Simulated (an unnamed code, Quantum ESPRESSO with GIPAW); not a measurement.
# From a shielding tensor to span, skew and asymmetry: 19F in Rb2MgF4

A GIPAW calculation (PBEsol, plane-wave PAW, Quantum ESPRESSO with GIPAW in a patched development version; no macroscopic shape term) gives this shielding tensor, in ppm and Cartesian axes, for one F site of Rb2MgF4 (atom 6; bound to Mg2Rb4; site symmetry mmm):

```
    309.20        0.00        0.00
      0.00      294.00        0.00
      0.00        0.00      310.51
```

The cell is the I4/mmm form of a database entry, atoms relaxed, static and at 0 K.

To turn shieldings into shifts, lines fitted to measured solids are used. 19F: δ = (90.6 − σ) / 1.258, zero at CFCl3, fitted to 14 measured values, from BaF2, BaLiF3, CdF2, InF3, K3YF6, KF, LiF, MgF2 and NaF and others, with a scatter of 7.1 ppm r.m.s. (CaF2, LaF3 and ScF3 fall off this line, as semilocal functionals put their cations' empty d or f shells too low, and are left out), on σ without the shape term. Kinds of site that fitted badly were split off after the misses were seen, so the scatter is that of the points kept.

**Task.** Find the isotropic shielding, the principal values, span and skew, and the reduced anisotropy and asymmetry, and turn them into shifts.

1. The isotropic value is a third of the trace: (309.20 + 294.00 + 310.51) / 3 = 304.6 ppm.

2. Line positions depend to first order on the symmetric part alone, (σ + σᵀ)/2, which here differs from the tensor by rounding at most. Less the isotropic value it is

```
      4.63        0.00        0.00
      0.00      -10.57        0.00
      0.00        0.00        5.94
```

3. For this traceless matrix D, let p = tr(D²)/6 = 28.07 and q = det(D)/2 = -145.3. With φ = arccos(q / p^(3/2)) / 3 = 55.91°, the eigenvalues are 2√p cos(φ + 120°·m): 5.9, 4.6 and -10.6. So σ11 = 294.0, σ22 = 309.2 and σ33 = 310.5 ppm.

4. Span Ω = σ33 − σ11 = 16.5 ppm. Skew κ = 3(σ_iso − σ22)/Ω = -0.84.

5. In the Haeberlen order, zz is the value farthest from σ_iso (294.0), yy the nearest (309.2). The reduced anisotropy is σ_zz − σ_iso = -10.6 ppm and η = (σ_yy − σ_xx)/(σ_zz − σ_iso) = 0.12.

6. On the shift scale δ = (90.6 − σ) / 1.258: δ_iso = -170.2 ppm, δ11 = -161.8, δ22 = -173.9, δ33 = -174.9 ppm. From the shielding alone, a static powder pattern of a rigid site has its edges at δ11 and δ33 and its peak at δ22; dipolar couplings among these abundant spins would blur it. The line's scatter, 7.1 ppm, is the least error to expect on δ_iso. The slope was fitted to isotropic values, so its use on principal values is an assumption.

Measured cost of this study's runs, whether or not they are used above (PBEsol, Rb2MgF4, 7 atoms, k-mesh 5×5×5, cutoff 65 Ry), all on 4 MPI ranks of Arm Neoverse V1, shared host:

| program | run | wall time |
| --- | --- | --- |
| Quantum ESPRESSO's pw.x | SCF | 92 s |
| Quantum ESPRESSO's gipaw.x | NMR shieldings | 24 min |

Each time is that of one step. Some steps read the files of earlier runs, which need not all be listed here.

[Banner, clock, file and message-heading lines were taken out of the pw.x and gipaw.x logs.]

[Logs are printed without paths, hosts, clocks, repeated set-up lines and the standing remarks that a program may print on its own settings, such as how far it seeks lower states.]

[Hosts, paths, dates, database ids (printed as entryN), source tags and the programs' standing remarks are cut or masked in the printed files.]

[This study's Quantum ESPRESSO runs used a patched development version (8.0dev).]
